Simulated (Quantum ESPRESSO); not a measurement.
# How KF (Fm-3m) screens a charge (Quantum ESPRESSO)

Aim: the relaxed cell of KF (Fm-3m) and its electronic and static dielectric tensors, which screen a charged defect from its periodic copies.

Program: Quantum ESPRESSO 7.5. Level of theory: Quantum ESPRESSO plane-wave DFT, PBEsol, GBRV 1.5 PBEsol potentials. Results are calculated unless marked as measured.

## (1) Set-up

Symmetry: Fm-3m, No. 225, cubic system. Conventional cell: a = 5.309 Å, b = 5.309 Å, c = 5.309 Å, α = 90.00°, β = 90.00°, γ = 90.00°. Nearest to K lie 6 F at 2.65 Å. Nearest to F lie 6 K at 2.65 Å. Farther neighbours and most contacts between anions are not listed.

## (2) Relaxing cell and atoms

Linear response needs a structure at rest, so cell and atoms are relaxed first, and a last SCF run takes the basis of the final cell.

Contents of pw.in:

```
&CONTROL
  calculation = 'vc-relax'
  prefix = 'pwscf'
  outdir = './tmp'
  pseudo_dir = './pseudo'
  tprnfor = .true.
  tstress = .true.
  disk_io = 'low'
  nstep = 70
  forc_conv_thr = 0.00019
  etot_conv_thr = 0.0001
/
&SYSTEM
  ibrav = 0
  A = 3.75390743
  nat = 2
  ntyp = 2
  ecutwfc = 40
  ecutrho = 324
  nbnd = 12
  occupations = 'fixed'
/
&ELECTRONS
  conv_thr = 2d-09
  electron_maxstep = 100
  mixing_beta = 0.5
/
&IONS
  ion_dynamics = 'bfgs'
/
&CELL
  press_conv_thr = 0.3
/
ATOMIC_SPECIES
K     39.0983 k_pbesol_v1.4.uspp.F.UPF
F     18.9984 f_pbesol_v1.4.uspp.F.UPF
CELL_PARAMETERS alat
   0.0000000000    0.7071067813    0.7071067813
   0.7071067813    0.0000000000    0.7071067813
   0.7071067813    0.7071067813    0.0000000000
ATOMIC_POSITIONS alat
K      0.0000000000    0.0000000000    0.0000000000
F      0.7071067813    0.7071067813    0.7071067813
K_POINTS automatic
9 9 9 0 0 0
```

Run with:

```console
$ OMP_NUM_THREADS=1 mpirun -n 4 pw.x -nk 4 -in pw.in > pw.out
```

Log:

```text
[shortened: banners, details of potentials and solvers, and blank lines are left out]
     Message from routine setup:
     using ibrav=0 with symmetry is DISCOURAGED, use correct ibrav instead
     K-points division:     npool     =       4
     G-vector sticks info
     bravais-lattice index     =            0
     lattice parameter (alat)  =       7.0939  a.u.
     unit-cell volume          =     252.4250 (a.u.)^3
     number of atoms/cell      =            2
     number of atomic types    =            2
     number of electrons       =        16.00
     number of Kohn-Sham states=           12
     kinetic-energy cutoff     =      40.0000  Ry
     charge density cutoff     =     324.0000  Ry
     scf convergence threshold =      2.0E-09
     mixing beta               =       0.5000
     number of iterations used =            8  plain     mixing
     energy convergence thresh.=      1.0E-04
     force convergence thresh. =      1.9E-04
     press convergence thresh. =      3.0E-01
     Exchange-correlation= SLA  PW   PSX  PSC
                           (   1   4  10   8   0   0   0)
     nstep                     =           70
     crystal axes: (cart. coord. in units of alat)
               a(1) = (   0.000000   0.707107   0.707107 )
               a(2) = (   0.707107   0.000000   0.707107 )
               a(3) = (   0.707107   0.707107   0.000000 )
     PseudoPot. # 1 for K  read from file:
     k_pbesol_v1.4.uspp.F.UPF
     Pseudo is Ultrasoft + core correction, Zval =  9.0
[...]
PseudoPot. # 2 for F  read from file:
     f_pbesol_v1.4.uspp.F.UPF
     Pseudo is Ultrasoft, Zval =  7.0
     atomic species   valence    mass     pseudopotential
     K                 9.00    39.09830     K ( 1.00)
     F                 7.00    18.99840     F ( 1.00)
     48 Sym. Ops., with inversion, found
     site n.     atom                  positions (alat units)
         1        K      tau(   1) = (   0.0000000   0.0000000   0.0000000  )
         2        F      tau(   2) = (   0.7071068   0.7071068   0.7071068  )
     number of k points=    35
                       cart. coord. in units 2pi/alat
        k(    1) = (   0.0000000   0.0000000   0.0000000), wk =   0.0027435
        k(    2) = (   0.0785674   0.0785674  -0.0785674), wk =   0.0219479
[...]
Dense  grid:    24933 G-vectors     FFT dimensions: (  45,  45,  45)
     Smooth grid:     8609 G-vectors     FFT dimensions: (  30,  30,  30)
     starting charge      15.4963, renormalised to      16.0000
     Self-consistent Calculation
     iteration #  1     ecut=    40.00 Ry     beta= 0.50
     total energy              =    -105.64689022 Ry
     estimated scf accuracy    <       0.12174937 Ry
     iteration #  2     ecut=    40.00 Ry     beta= 0.50
[...]
total energy              =    -105.67352833 Ry
     estimated scf accuracy    <       0.00000001 Ry
     iteration # 10     ecut=    40.00 Ry     beta= 0.50
[...]
k = 0.0000 0.0000 0.0000 (  1067 PWs)   bands (ev):
   -24.3689 -16.9961  -7.6575  -7.6575  -7.6575   1.5431   1.5431   1.5431
     7.6799  12.2430  12.2430  12.2430
          k = 0.0786 0.0786-0.0786 (  1067 PWs)   bands (ev):
   -24.3565 -17.0079  -7.6922  -7.6622  -7.6622   1.4239   1.4978   1.4978
     8.0343  12.0261  12.4132  12.4133
     [... the bands of further k-points are left out ...]
     highest occupied, lowest unoccupied level (ev):     1.5431    7.6799
!    total energy              =    -105.67352834 Ry
     estimated scf accuracy    <          1.0E-10 Ry
[...]
convergence has been achieved in  10 iterations
     Forces acting on atoms (cartesian axes, Ry/au):
     atom    1 type  1   force =    -0.00000000   -0.00000000    0.00000000
     atom    2 type  2   force =     0.00000000    0.00000000   -0.00000000
     Total force =     0.000000     Total SCF correction =     0.000000
          total   stress  (Ry/bohr**3)                   (kbar)     P=      -13.18
  -0.00008961  -0.00000000   0.00000000          -13.18       -0.00        0.00
  -0.00000000  -0.00008961   0.00000000           -0.00      -13.18        0.00
[...]
number of scf cycles    =   1
     number of bfgs steps    =   0
     enthalpy           new  =    -105.6735283367 Ry
     new trust radius        =       0.0071188793 bohr
[...]
new unit-cell volume =    250.73219 a.u.^3 (    37.15468 Ang^3 )
[...]
CELL_PARAMETERS (alat=  7.09385694)
   0.000000000   0.705522616   0.705522616
   0.705522616  -0.000000000   0.705522616
[...]
ATOMIC_POSITIONS (alat)
K               -0.0000000000       -0.0000000000        0.0000000000
F                0.7055226160        0.7055226160        0.7055226160
[...]
Self-consistent Calculation
[...]
k = 0.0000 0.0000 0.0000 (  1067 PWs)   bands (ev):
[...]
k = 0.0790 0.0790-0.0790 (  1067 PWs)   bands (ev):
[...]
[... the bands of further k-points are left out ...]
     highest occupied, lowest unoccupied level (ev):     1.6635    7.8869
!    total energy              =    -105.67380797 Ry
[...]
convergence has been achieved in   6 iterations
     Forces acting on atoms (cartesian axes, Ry/au):
[...]
Total force =     0.000000     Total SCF correction =     0.000000
          total   stress  (Ry/bohr**3)                   (kbar)     P=       -6.22
[...]
number of scf cycles    =   3
     number of bfgs steps    =   2
     enthalpy           old  =    -105.6736644060 Ry
     enthalpy           new  =    -105.6738079686 Ry
     CASE: enthalpy          _new < enthalpy          _old
     new trust radius        =       0.0154391463 bohr
[...]
new unit-cell volume =    244.57655 a.u.^3 (    36.24251 Ang^3 )
[...]
CELL_PARAMETERS (alat=  7.09385694)
[...]
ATOMIC_POSITIONS (alat)
[...]
Self-consistent Calculation
[...]
c_bands:  1 eigenvalues not converged
     c_bands:  2 eigenvalues not converged
     c_bands:  2 eigenvalues not converged
     c_bands:  2 eigenvalues not converged
     c_bands:  2 eigenvalues not converged
     c_bands:  2 eigenvalues not converged
     c_bands:  3 eigenvalues not converged
     c_bands:  2 eigenvalues not converged
     c_bands:  2 eigenvalues not converged
[...]
End of self-consistent calculation
          k = 0.0000 0.0000 0.0000 (  1037 PWs)   bands (ev):
   -24.0575 -16.7844  -7.3193  -7.3193  -7.3193   1.7710   1.7710   1.7710
     8.0716  12.5527  12.5527  12.5527
          k = 0.0794 0.0794-0.0794 (  1028 PWs)   bands (ev):
   -24.0432 -16.7984  -7.3559  -7.3241  -7.3241   1.6464   1.7222   1.7222
     8.4359  12.3344  12.7291  12.7291
     [... the bands of further k-points are left out ...]
     highest occupied, lowest unoccupied level (ev):     1.7710    8.0716
!    total energy              =    -105.67324664 Ry
[...]
The total energy is the sum of the following terms:
     one-electron contribution =     -41.82509159 Ry
     hartree contribution      =      28.30272905 Ry
     xc contribution           =     -18.27894497 Ry
     ewald contribution        =     -73.87193913 Ry
     convergence has been achieved in  13 iterations
     Forces acting on atoms (cartesian axes, Ry/au):
     atom    1 type  1   force =     0.00000000   -0.00000000   -0.00000000
     atom    2 type  2   force =     0.00000000    0.00000000    0.00000000
     Total force =     0.000000     Total SCF correction =     0.000000
          total   stress  (Ry/bohr**3)                   (kbar)     P=       -2.38
  -0.00001620   0.00000000  -0.00000000           -2.38        0.00       -0.00
   0.00000000  -0.00001620   0.00000000            0.00       -2.38        0.00
[...]
JOB DONE.
```

The job ended after 16 s (4 MPI ranks of Arm Neoverse V1, shared host; peak memory 0.31 GiB).

The volume goes from 37.41 to 36.24 Å³, a change of -3.1 %.

## (3) Response to a field and to displacements

After an SCF run on the relaxed cell, ph.x solves the response to a uniform field (electronic tensor, Born charges) and to each displacement at the zone centre; dynmat.x imposes the sum rule and adds the polar modes' share, which gives the static tensor.

Contents of pw.in:

```
&CONTROL
  calculation = 'scf'
  prefix = 'pwscf'
  outdir = './tmp'
  pseudo_dir = './pseudo'
  tprnfor = .true.
  disk_io = 'low'
/
&SYSTEM
  ibrav = 0
  A = 3.71459158
  nat = 2
  ntyp = 2
  ecutwfc = 40
  ecutrho = 324
  nbnd = 12
  occupations = 'fixed'
/
&ELECTRONS
  conv_thr = 2d-09
  electron_maxstep = 100
  mixing_beta = 0.5
/
ATOMIC_SPECIES
K     39.0983 k_pbesol_v1.4.uspp.F.UPF
F     18.9984 f_pbesol_v1.4.uspp.F.UPF
CELL_PARAMETERS alat
   0.0000000000    0.7071067816    0.7071067816
   0.7071067816    0.0000000000    0.7071067816
   0.7071067816    0.7071067816    0.0000000000
ATOMIC_POSITIONS alat
K      0.0000000000    0.0000000000    0.0000000000
F      0.7071067816    0.7071067816    0.7071067816
K_POINTS automatic
8 8 8 0 0 0
```

Contents of ph.in:

```
dielectric tensors
&INPUTPH
  prefix = 'pwscf'
  outdir = './tmp'
  tr2_ph = 1d-15
  epsil = .true.
  trans = .true.
  fildyn = 'dyn'
  alpha_mix(1) = 0.5
/
0.0 0.0 0.0
```

Contents of dynmat.in:

```
&INPUT
  fildyn = 'dyn'
  asr = 'crystal'
  lperm = .true.
/
```

Run with:

```console
$ OMP_NUM_THREADS=1 mpirun -n 4 pw.x -nk 4 -in pw.in > pw.out
$ OMP_NUM_THREADS=1 mpirun -n 4 ph.x -nk 4 -in ph.in > ph.out
$ OMP_NUM_THREADS=1 dynmat.x -in dynmat.in > dynmat.out
```

Log:

```text
[shortened: banners, details of potentials and solvers, and blank lines are left out]
[banner, memory and clock lines left out]
     ./tmp/pwscf.save/
     IMPORTANT: XC functional enforced from input :
     Exchange-correlation= PBESOL
                           (   1   4  10   8   0   0   0)
     Any further DFT definition will be discarded
     Please, verify this is what you really want
     G-vector sticks info
     Number and degeneracy of irreps per q-point
       N         xq(1)         xq(2)         xq(3)   N irreps
       1   0.000000000   0.000000000   0.000000000       2
        3   3
     Calculation of q =    0.0000000   0.0000000   0.0000000
     dielectric tensors
     bravais-lattice index     =            0
     lattice parameter (alat)  =       7.0196  a.u.
     unit-cell volume          =     244.5765 (a.u.)^3
     number of atoms/cell      =            2
     number of atomic types    =            2
     kinetic-energy cut-off    =      40.0000  Ry
     charge density cut-off    =     324.0000  Ry
     convergence threshold     =      1.0E-15
     beta                      =       0.5000
     number of iterations used =            4
     Exchange-correlation= PBESOL
                           (   1   4  10   8   0   0   0)
     crystal axes: (cart. coord. in units of alat)
               a(1) = (  0.0000  0.7071  0.7071 )
               a(2) = (  0.7071  0.0000  0.7071 )
               a(3) = (  0.7071  0.7071  0.0000 )
     Atoms inside the unit cell:
     site n.  atom      mass           positions (alat units)
        1  K      39.0983   tau(    1) = (    0.00000    0.00000    0.00000  )
        2  F      18.9984   tau(    2) = (    0.70711    0.70711    0.70711  )
     Computing dynamical matrix for
                    q = (   0.0000000   0.0000000   0.0000000 )
     49 Sym.Ops. (with q -> -q+G )
     G cutoff =  404.3944  (  24045 G-vectors)     FFT grid: ( 45, 45, 45)
     G cutoff =  199.7009  (   8363 G-vectors)  smooth grid: ( 30, 30, 30)
     number of k points=    29
                       cart. coord. in units 2pi/alat
        k(    1) = (   0.0000000   0.0000000   0.0000000), wk =   0.0039062
        k(    2) = (   0.0883883   0.0883883  -0.0883883), wk =   0.0312500
[...]
PseudoPot. # 1 for K  read from file:
     k_pbesol_v1.4.uspp.F.UPF
     Pseudo is Ultrasoft + core correction, Zval =  9.0
[...]
PseudoPot. # 2 for F  read from file:
     f_pbesol_v1.4.uspp.F.UPF
     Pseudo is Ultrasoft, Zval =  7.0
     Mode symmetry, O_h (m-3m)  point group:
     Electric field:
     Dielectric constant
     Born effective charges as d Force / d E
     Atomic displacements:
     There are    2 irreducible representations
     Representation     1      3 modes -  To be done
     Representation     2      3 modes -  To be done
     Alpha used in Ewald sum =   2.8000
     Electric Fields Calculation
      thresh= 1.000E-02 alpha_mix =  0.500 |ddv_scf|^2 =  3.023E-08
      thresh= 1.739E-05 alpha_mix =  0.500 |ddv_scf|^2 =  2.350E-09
      thresh= 4.848E-06 alpha_mix =  0.500 |ddv_scf|^2 =  4.852E-10
      thresh= 2.203E-06 alpha_mix =  0.500 |ddv_scf|^2 =  1.016E-11
      thresh= 3.188E-07 alpha_mix =  0.500 |ddv_scf|^2 =  5.516E-14
      thresh= 2.349E-08 alpha_mix =  0.500 |ddv_scf|^2 =  2.136E-15
      thresh= 4.622E-09 alpha_mix =  0.500 |ddv_scf|^2 =  1.054E-16
     End of electric fields calculation
          Dielectric constant in cartesian axis
          (       2.038659863      -0.000000000      -0.000000000 )
          (      -0.000000000       2.038659863       0.000000000 )
          (       0.000000000       0.000000000       2.038659863 )
          Effective charges (d Force / dE) in cartesian axis without acoustic sum rule applied (asr)
           atom    1  K     Mean Z*:        1.13230
      Ex  (        1.13230       -0.00000        0.00000 )
      Ey  (       -0.00000        1.13230        0.00000 )
      Ez  (        0.00000        0.00000        1.13230 )
           atom    2  F     Mean Z*:       -1.14053
      Ex  (       -1.14053       -0.00000       -0.00000 )
      Ey  (       -0.00000       -1.14053       -0.00000 )
      Ez  (       -0.00000       -0.00000       -1.14053 )
          Effective charges Sum: Mean:       -0.00822
             -0.00822       -0.00000        0.00000
             -0.00000       -0.00822        0.00000
[...]
Effective charges (d Force / dE) in cartesian axis with asr applied:
           atom    1  K     Mean Z*:        1.13642
      E*x (        1.13642       -0.00000        0.00000 )
      E*y (        0.00000        1.13642        0.00000 )
      E*z (        0.00000        0.00000        1.13642 )
           atom    2  F     Mean Z*:       -1.13642
      E*x (       -1.13642        0.00000       -0.00000 )
      E*y (       -0.00000       -1.13642       -0.00000 )
      E*z (       -0.00000       -0.00000       -1.13642 )
     Representation #   1 modes #   1   2   3
     Self-consistent Calculation
[...]
Self-consistent Calculation
      thresh= 1.000E-02 alpha_mix =  0.500 |ddv_scf|^2 =  6.201E-07
      thresh= 7.875E-05 alpha_mix =  0.500 |ddv_scf|^2 =  2.720E-09
      thresh= 5.216E-06 alpha_mix =  0.500 |ddv_scf|^2 =  2.375E-10
      thresh= 1.541E-06 alpha_mix =  0.500 |ddv_scf|^2 =  1.160E-12
      thresh= 1.077E-07 alpha_mix =  0.500 |ddv_scf|^2 =  1.384E-14
      thresh= 1.177E-08 alpha_mix =  0.500 |ddv_scf|^2 =  1.266E-15
      thresh= 3.558E-09 alpha_mix =  0.500 |ddv_scf|^2 =  1.010E-17
     End of self-consistent calculation
     Convergence has been achieved
     Number of q in the star =    1
     List of q in the star:
          1   0.000000000   0.000000000   0.000000000
          Dielectric constant in cartesian axis
          (       2.038659863      -0.000000000      -0.000000000 )
          (      -0.000000000       2.038659863       0.000000000 )
          (       0.000000000       0.000000000       2.038659863 )
          Effective charges (d Force / dE) in cartesian axis without acoustic sum rule applied (asr)
           atom    1  K     Mean Z*:        1.13230
      Ex  (        1.13230       -0.00000        0.00000 )
      Ey  (       -0.00000        1.13230        0.00000 )
      Ez  (        0.00000        0.00000        1.13230 )
           atom    2  F     Mean Z*:       -1.14053
      Ex  (       -1.14053       -0.00000       -0.00000 )
      Ey  (       -0.00000       -1.14053       -0.00000 )
      Ez  (       -0.00000       -0.00000       -1.14053 )
          Effective charges Sum: Mean:       -0.00822
             -0.00822       -0.00000        0.00000
             -0.00000       -0.00822        0.00000
[...]
Effective charges (d Force / dE) in cartesian axis with asr applied:
           atom    1  K     Mean Z*:        1.13642
      E*x (        1.13642       -0.00000        0.00000 )
      E*y (        0.00000        1.13642        0.00000 )
      E*z (        0.00000        0.00000        1.13642 )
           atom    2  F     Mean Z*:       -1.13642
      E*x (       -1.13642        0.00000       -0.00000 )
      E*y (       -0.00000       -1.13642       -0.00000 )
      E*z (       -0.00000       -0.00000       -1.13642 )
     Diagonalizing the dynamical matrix
     q = (    0.000000000   0.000000000   0.000000000 )
 **************************************************************************
     freq (    1) =      -0.331687 [THz] =     -11.063871 [cm-1]
     freq (    2) =      -0.331687 [THz] =     -11.063871 [cm-1]
     freq (    3) =      -0.331687 [THz] =     -11.063871 [cm-1]
     freq (    4) =       5.812697 [THz] =     193.890701 [cm-1]
     freq (    5) =       5.812697 [THz] =     193.890701 [cm-1]
     freq (    6) =       5.812697 [THz] =     193.890701 [cm-1]
 **************************************************************************
     Mode symmetry, O_h (m-3m)  point group:
     freq (   1-   3) =        -11.1  [cm-1]   --> T_1u G_15  G_4- I
     freq (   4-   6) =        193.9  [cm-1]   --> T_1u G_15  G_4- I
     INITIALIZATION:
     DIELECTRIC CONSTANT AND EFFECTIVE CHARGES:
     DYNAMICAL MATRIX:
      Additional routines
```

The job ended after 49 s (4 MPI ranks; peak memory 0.38 GiB).

dynmat.x ends with

```
# mode   [cm-1]    [THz]      IR
    1     -0.00   -0.0000    0.0000
    2     -0.00   -0.0000    0.0000
    3      0.00    0.0000    0.0000
    4    194.06    5.8179    2.3303
    5    194.06    5.8179    2.3303
    6    194.06    5.8179    2.3303

Electronic dielectric permittivity tensor (relative, adimensional)
         2.038660   -0.000000    0.000000
        -0.000000    2.038660    0.000000
        -0.000000    0.000000    2.038660

 ... with zone-center polar mode contributions
         5.680057    0.000000   -0.000000
         0.000000    5.680057   -0.000000
        -0.000000   -0.000000    5.680057
```

Electronic dielectric tensor:

```
2.04 0.00 0.00
0.00 2.04 0.00
0.00 0.00 2.04
```

Static dielectric tensor:

```
5.68 0.00 0.00
0.00 5.68 0.00
0.00 0.00 5.68
```

Optical modes at the zone centre without the long-range field (cm⁻¹): 194, 194, 194.

## (4) Summary of results

```
electronic dielectric constant, mean              : 2.04
static dielectric constant, mean                  : 5.68
lowest optical mode                               : 194 cm⁻¹
highest optical mode without the long-range field : 194 cm⁻¹
```

**Reading.** The electrons alone screen by 2.04 on average and the ions raise this to 5.68, so the ions give 64 % of the static constant. All optical modes are real, so the cell is stable against zone-centre distortions; other wavevectors weren't tested. Before the sum rule the lowest modes stood at -11 cm⁻¹, a measure of the numerical error of soft modes. A semilocal functional tends to give too large an electronic constant, the mesh wasn't converged for it, and all is harmonic and at 0 K.

[Logs are printed without paths, hosts, clocks, repeated set-up lines and the standing remarks that a program may print on its own settings, such as how far it seeks lower states.]

[Hosts, paths, dates, database ids (printed as entryN), source tags and the programs' standing remarks are cut or masked in the printed files.]
